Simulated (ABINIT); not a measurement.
# W (Tungsten): phonons and their coupling to the electrons, part 4 of 5

Aim: phonons of metallic W (Tungsten) and how strongly they couple to the electrons.

ABINIT 10.8.3; DFT LDA, scalar-relativistic, plane waves, PseudoDojo norm-conserving pseudopotentials.

So far. Step 7 (Interpolated phonon bands): All branches are real along the path. Step 8 (Density of states): At 300 K the heat capacity has reached 95 % of the Dulong-Petit value. The relaxed cell has a = 3.132 Å (conventional setting).

**10. Electron-phonon sums**

The double-delta sum over the Fermi surface is done by tetrahedra, which need no width.

File eph.abi:

```
# electron-phonon driver
optdriver 7
eph_task 1
getwfk_filepath "nscfo_WFK"
getddb_filepath "all_DDB"
getdvdb_filepath "all_DVDB"
ddb_ngqpt 4 4 4
eph_intmeth 2
eph_fsewin 0.15
symdynmat 0
dipdip 0
dipquad 0
quadquad 0
ph_ngqpt 12 12 12
ph_nqshift 1
ph_qshift 0.0 0.0 0.0
ph_intmeth 1
ph_smear 3.0 meV
ph_ndivsm 8
ph_nqpath 6
ph_qpath 
    0.0 0.0 0.0
    0.5 -0.5 0.5
    0.0 0.0 0.5
    0.0 0.0 0.0
    0.25 0.25 0.25
    0.5 -0.5 0.5
prtphdos 0

# basis, mesh and filling
ecut 29.0
ngkpt 24 24 24
nshiftk 1
shiftk 0.0 0.0 0.0
istwfk *1
occopt 7
tsmear 0.01
nband 13
nstep 100
diemac 1000000.0
prtebands 0
prtgsr 0

# cell and atoms
acell 3*1.0 Angstrom
rprim 
    -1.565891494 1.565891494 1.565891494
    1.565891494 -1.565891494 1.565891494
    1.565891494 1.565891494 -1.565891494
ntypat 1
znucl 74
natom 1
typat 1
xred 
    0.0 0.0 0.0
pp_dirpath "./pseudo"
pseudos "W.upf"
```

The run is started by

```
> mrgdv merge all_DVDB dfpt_gammao_POT1 dfpt_qo_DS1_POT1 dfpt_qo_DS1_POT2 dfpt_qo_DS2_POT1 dfpt_qo_DS2_POT2 dfpt_qo_DS3_POT1 dfpt_qo_DS3_POT3 dfpt_qo_DS4_POT1 dfpt_qo_DS5_POT1 dfpt_qo_DS6_POT1 dfpt_qo_DS6_POT3 dfpt_qo_DS7_POT1
> OMP_NUM_THREADS=1 mpirun -n 4 abinit eph.abi > eph.log
```

eph.abo, the main output file:

```text
[banners, grids, parts of the stress and lines that vanish by symmetry left out]
- input  file    -> eph.abi
- output file    -> eph.abo
- root for input  files -> ephi
- root for output files -> epho

 Symmetries : space group Im -3 m (#229); Bravais cI (body-center cubic)
================================================================================
 Values of the parameters that define the memory need of the present run
     intxc =       0    ionmov =       0      iscf =       7    lmnmax =       8
     lnmax =       8     mgfft =      27  mpssoang =       4    mqgrid =    3001
     natom =       1  nloc_mem =       1    nspden =       1   nspinor =       1
    nsppol =       1      nsym =      48    n1xccc =    2501    ntypat =       1
    occopt =       7   xclevel =       1
-    mband =          13        mffmem =           1         mkmem =         104
       mpw =         784          nfft =       19683          nkpt =         413
================================================================================
================================================================================

--------------------------------------------------------------------------------
------------- Echo of variables that govern the present computation ------------
--------------------------------------------------------------------------------
-
- outvars: echo of selected default values
-   iomode0 =  0 , fftalg0 =312 , wfoptalg0 =  0
-
- outvars: echo of global parameters not present in the input file
-  max_nthreads =    1
-
 -outvars: echo values of preprocessed input variables --------
            acell      1.8897261259E+00  1.8897261259E+00  1.8897261259E+00 Bohr
              amu      1.83850000E+02
        ddb_ngqpt        4    4    4
           dipdip           0
          dipquad           0
             ecut      2.90000000E+01 Hartree
       eph_fsewin      1.50000000E-01 Hartree
-          fftalg         312
           istwfk        1    0    0    0    0    0    0    0    0    0
                         0    0    1    0    0    0    0    0    0    0
                         0    0    0    0    0    0    0    0    0    0
                         0    0    0    0    0    0    0    0    0    0
                         0    0    0    0    0    0    0    0    0    0
                       outvar_i_n : Printing only first  50 k-points.
              ixc       -1012
              kpt      0.00000000E+00  0.00000000E+00  0.00000000E+00
                       4.16666667E-02  0.00000000E+00  0.00000000E+00
                       8.33333333E-02  0.00000000E+00  0.00000000E+00
                       1.25000000E-01  0.00000000E+00  0.00000000E+00
                       [...]
                       outvar_i_n : Printing only first  50 k-points.
         kptrlatt       24    0    0      0   24    0      0    0   24
          kptrlen      1.23007729E+02
P           mkmem         104
            natom           1
            nband          13
            ngfft          27      27      27
             nkpt         413
            nstep         100
             nsym          48
           ntypat           1
              occ      2.000000  2.000000  2.000000  2.000000  2.000000  2.000000
                       2.000000  0.000000  0.000000  0.000000  0.000000  0.000000
                       0.000000
                       2.000000  2.000000  2.000000  2.000000  2.000000  2.000000
                       [...]
                       prtocc : prtvol=0, do not print more k-points.
           occopt           7
        optdriver           7
       ph_intmeth        1
        ph_ndivsm           8
         ph_ngqpt       12   12   12
        ph_nqpath           6
         ph_smear      1.10247967E-04 Hartree
        prtebands           0
           prtgsr           0
         prtphdos           0
         quadquad           0
            rprim     -1.5658914940E+00  1.5658914940E+00  1.5658914940E+00
                       1.5658914940E+00 -1.5658914940E+00  1.5658914940E+00
                       1.5658914940E+00  1.5658914940E+00 -1.5658914940E+00
          spgroup         229
        symdynmat        0
           symrel      1  0  0   0  1  0   0  0  1      -1  0  0   0 -1  0   0  0 -1
                      -1 -1 -1   0  0  1   0  1  0       1  1  1   0  0 -1   0 -1  0
                       0  1  0   1  0  0  -1 -1 -1       0 -1  0  -1  0  0   1  1  1
                       0  0  1  -1 -1 -1   1  0  0       0  0 -1   1  1  1  -1  0  0
                       [...]
            typat      1
              wtk        0.00007    0.00087    0.00087    0.00087    0.00087    0.00087
                         0.00087    0.00087    0.00087    0.00087    0.00087    0.00087
                         0.00043    0.00174    0.00347    0.00347    0.00347    0.00347
                         0.00347    0.00347    0.00347    0.00347    0.00347    0.00347
                       [...]
                       outvars : Printing only first  50 k-points.
            znucl       74.00000

================================================================================

 chkinp: Checking input parameters for consistency.

================================================================================
== DATASET  1 ==================================================================
-   mpi_nproc: 4, omp_nthreads: 1 (-1 if OMP is not activated)

--- !DatasetInfo
iteration_state: {dtset: 1, }
dimensions: {natom: 1, nkpt: 413, mband: 13, nsppol: 1, nspinor: 1, nspden: 1, mpw: 784, }
cutoff_energies: {ecut:  29.0, pawecutdg:  -1.0, }
electrons: {nelect:   1.40000000E+01, charge:   0.00000000E+00, occopt:   7.00000000E+00, tsmear:   1.00000000E-02, }
meta: {optdriver: 7, eph_task: 1, }
...

 mkfilename: getwfk from: nscfo_WFK

 mkfilename: getddb from: all_DDB

 mkfilename: getdvdb from: all_DVDB

- Reading GS states from WFK file: nscfo_WFK
- Reading DDB from file: all_DDB
- Reading DVDB from file: all_DVDB

  ==== Info on the Cryst% object ====
 Real(R)+Recip(G) space primitive vectors, cartesian coordinates (Bohr,Bohr^-1):
 R(1)= -2.9591061  2.9591061  2.9591061  G(1)=  0.0000000  0.1689699  0.1689699
 R(2)=  2.9591061 -2.9591061  2.9591061  G(2)=  0.1689699  0.0000000  0.1689699
 R(3)=  2.9591061  2.9591061 -2.9591061  G(3)=  0.1689699  0.1689699  0.0000000
 Unit cell volume ucvol=  1.0364338E+02 bohr^3
 Angles (23,13,12)=  1.09471221E+02  1.09471221E+02  1.09471221E+02 degrees
 Time-reversal symmetry is present
 Reduced atomic positions [iatom, xred, symbol]:
    1)    0.0000000  0.0000000  0.0000000   W

 DDB file with 8 blocks has been read.
- Cannot find dielectric tensor and Born effective charges in DDB file: all_DDB
 Values initialized with zeros.
- Cannot find quadrupole tensor in DDB file: all_DDB
 Values initialized with zeros.
       Homogeneous q point set in the B.Z.
 Grid q points  :       64
  1)   0.00000000E+00  0.00000000E+00  0.00000000E+00
  2)   2.50000000E-01  0.00000000E+00  0.00000000E+00
  3)   5.00000000E-01  0.00000000E+00  0.00000000E+00
  4)  -2.50000000E-01  0.00000000E+00  0.00000000E+00
  5)   0.00000000E+00  2.50000000E-01  0.00000000E+00
  6)   2.50000000E-01  2.50000000E-01  0.00000000E+00
  7)   5.00000000E-01  2.50000000E-01  0.00000000E+00
  8)  -2.50000000E-01  2.50000000E-01  0.00000000E+00
  9)   0.00000000E+00  5.00000000E-01  0.00000000E+00
 10)   2.50000000E-01  5.00000000E-01  0.00000000E+00
 11)   5.00000000E-01  5.00000000E-01  0.00000000E+00
 12)  -2.50000000E-01  5.00000000E-01  0.00000000E+00
 13)   0.00000000E+00 -2.50000000E-01  0.00000000E+00
 14)   2.50000000E-01 -2.50000000E-01  0.00000000E+00
[...]
58)   2.50000000E-01  5.00000000E-01 -2.50000000E-01
 59)   5.00000000E-01  5.00000000E-01 -2.50000000E-01
 60)  -2.50000000E-01  5.00000000E-01 -2.50000000E-01
 61)   0.00000000E+00 -2.50000000E-01 -2.50000000E-01
 62)   2.50000000E-01 -2.50000000E-01 -2.50000000E-01
 63)   5.00000000E-01 -2.50000000E-01 -2.50000000E-01
 64)  -2.50000000E-01 -2.50000000E-01 -2.50000000E-01

 The interatomic forces have been obtained

--- Pseudopotential description ------------------------------------------------
- pspini: atom type   1  psp file is ./pseudo/W.upf

   1.57865041E+02                                ecore*ucvol(ha*bohr**3)
--------------------------------------------------------------------------------

 Linear tetrahedron method.
 Mesh step:  10.0 (meV) with npts: 10534
 From emin: -59.5 to emax:  45.8 (eV)
 Number of k-points in the IBZ: 413
 Fermi level:   2.00738670E+01 (eV)
 Total electron DOS at Fermi level in states/eV:   4.06197710E-01
 Total number of electrons at eF:   14.0

- Writing electron DOS to file: epho_EDOS

 ==== Fermi surface info ====
 FS integration done with tetrahedron method
 Total number of k-points in the full mesh: 13824
 For spin: 1
    Number of BZ k-points close to the Fermi surface: 13805 [ 99.9 %]
    Maximum number of bands crossing the Fermi level: 6
    min band: 5
    Max band: 10

 q-point =    0.000000E+00    0.000000E+00    0.000000E+00
 Mode number    Frequency (Ha)  Linewidth (Ha)  Lambda(q,n)
    1        0.000000E+00    0.000000E+00    0.000000E+00
    2        0.000000E+00    0.000000E+00    0.000000E+00
    3        0.000000E+00    0.000000E+00    0.000000E+00

 q-point =    2.500000E-01    0.000000E+00    0.000000E+00
 Mode number    Frequency (Ha)  Linewidth (Ha)  Lambda(q,n)
    1        4.565325E-04    1.060788E-06    1.465707E-01
    2        4.660432E-04    6.138439E-07    8.138935E-02
    3        7.490479E-04    3.272800E-06    1.679818E-01

 q-point =    5.000000E-01    0.000000E+00    0.000000E+00
 Mode number    Frequency (Ha)  Linewidth (Ha)  Lambda(q,n)
    1        5.981840E-04    6.315598E-06    5.082844E-01
    2        6.954811E-04    5.827558E-07    3.469588E-02
    3        1.030130E-03    9.761168E-06    2.648984E-01

 q-point =    2.500000E-01    2.500000E-01    0.000000E+00
 Mode number    Frequency (Ha)  Linewidth (Ha)  Lambda(q,n)
    1        6.910991E-04    8.041919E-07    4.848876E-02
    2        7.745468E-04    9.915946E-07    4.759932E-02
    3        9.135404E-04    1.296563E-06    4.474042E-02

 q-point =    2.500000E-01    2.500000E-01    2.500000E-01
 Mode number    Frequency (Ha)  Linewidth (Ha)  Lambda(q,n)
    1        8.182265E-04    2.186353E-06    9.404488E-02
    2        8.182265E-04    2.186339E-06    9.404429E-02
[...]
q-point =   -2.500000E-01    2.500000E-01    2.500000E-01
 Mode number    Frequency (Ha)  Linewidth (Ha)  Lambda(q,n)
[...]
3        9.087297E-04    9.885017E-06    3.447228E-01

 q-point =    5.000000E-01    5.000000E-01    2.500000E-01
 Mode number    Frequency (Ha)  Linewidth (Ha)  Lambda(q,n)
    1        7.133798E-04    4.355785E-06    2.464829E-01
    2        8.519479E-04    2.938426E-06    1.165871E-01
    3        9.431988E-04    6.216031E-07    2.012189E-02

 q-point =    5.000000E-01    5.000000E-01    5.000000E-01
 Mode number    Frequency (Ha)  Linewidth (Ha)  Lambda(q,n)
    1        8.283148E-04    1.981874E-06    8.318542E-02
    2        8.283148E-04    1.981894E-06    8.318626E-02
    3        8.283148E-04    2.090118E-06    8.772873E-02

 lambda=   0.3547

== END DATASET(S) ==============================================================
================================================================================

 -outvars: echo values of variables after computation
            acell      1.8897261259E+00  1.8897261259E+00  1.8897261259E+00 Bohr
           etotal      0.0000000000E+00
            fcart      0.0000000000E+00  0.0000000000E+00  0.0000000000E+00
           strten      0.0000000000E+00  0.0000000000E+00  0.0000000000E+00
================================================================================
```

The job ended after 92 s (4 MPI ranks of Intel Xeon Platinum 8375C at 2.90GHz (Ice Lake), shared host).

This step gave:

```
electron-phonon coupling constant                   : 0.3547
density of states at the Fermi level                : 0.4062 states/eV/cell
logarithmic mean frequency weighted by the coupling : 222.7 K
```

Couplings of single modes at the solved wavevectors; frequencies and widths converted from Hartree. Mode couplings:

```csv
q (fractions),mode,frequency (cm⁻¹),lambda,linewidth (GHz)
0.25 0 0,1,100.2,0.1466,6.98
0.25 0 0,2,102.3,0.0814,4.04
0.25 0 0,3,164.4,0.168,21.53
0.5 0 0,1,131.3,0.5083,41.55
0.5 0 0,2,152.6,0.0347,3.83
0.5 0 0,3,226.1,0.2649,64.23
0.25 0.25 0,1,151.7,0.0485,5.29
0.25 0.25 0,2,170,0.0476,6.52
0.25 0.25 0,3,200.5,0.0447,8.53
0.25 0.25 0.25,1,179.6,0.094,14.39
0.25 0.25 0.25,2,179.6,0.094,14.39
0.25 0.25 0.25,3,179.6,0.0856,13.09
-0.25 0.25 0.25,1,128.2,0.1879,14.66
-0.25 0.25 0.25,2,128.2,0.1879,14.66
-0.25 0.25 0.25,3,199.4,0.3447,65.04
0.5 0.5 0.25,1,156.6,0.2465,28.66
0.5 0.5 0.25,2,187,0.1166,19.33
0.5 0.5 0.25,3,207,0.0201,4.09
0.5 0.5 0.5,1,181.8,0.0832,13.04
0.5 0.5 0.5,2,181.8,0.0832,13.04
0.5 0.5 0.5,3,181.8,0.0877,13.75
```

ω_log is not in the output file: it is worked out here from the mode couplings with the weights of the stars. The run also writes an interpolated α²F; it is smeared by 3 meV, which distorts soft spectra, and is not used here.

λ sums to 0.35 on the q mesh, where the acoustic modes at Γ count as zero; the strongest single coupling, 0.51, is that of mode 1 at q = (0.5 0 0) (the Gaussian sums give totals of 0.28 and 0.41).

(Continued in part 5 of 5.)

[Host names and launcher messages were left out of these logs when they were recorded.]

[Logs are printed without paths, hosts, clocks, repeated set-up lines and the standing remarks that a program may print on its own settings, such as how far it seeks lower states.]

[Hosts, paths, dates, database ids (printed as entryN), source tags and the programs' standing remarks are cut or masked in the printed files.]
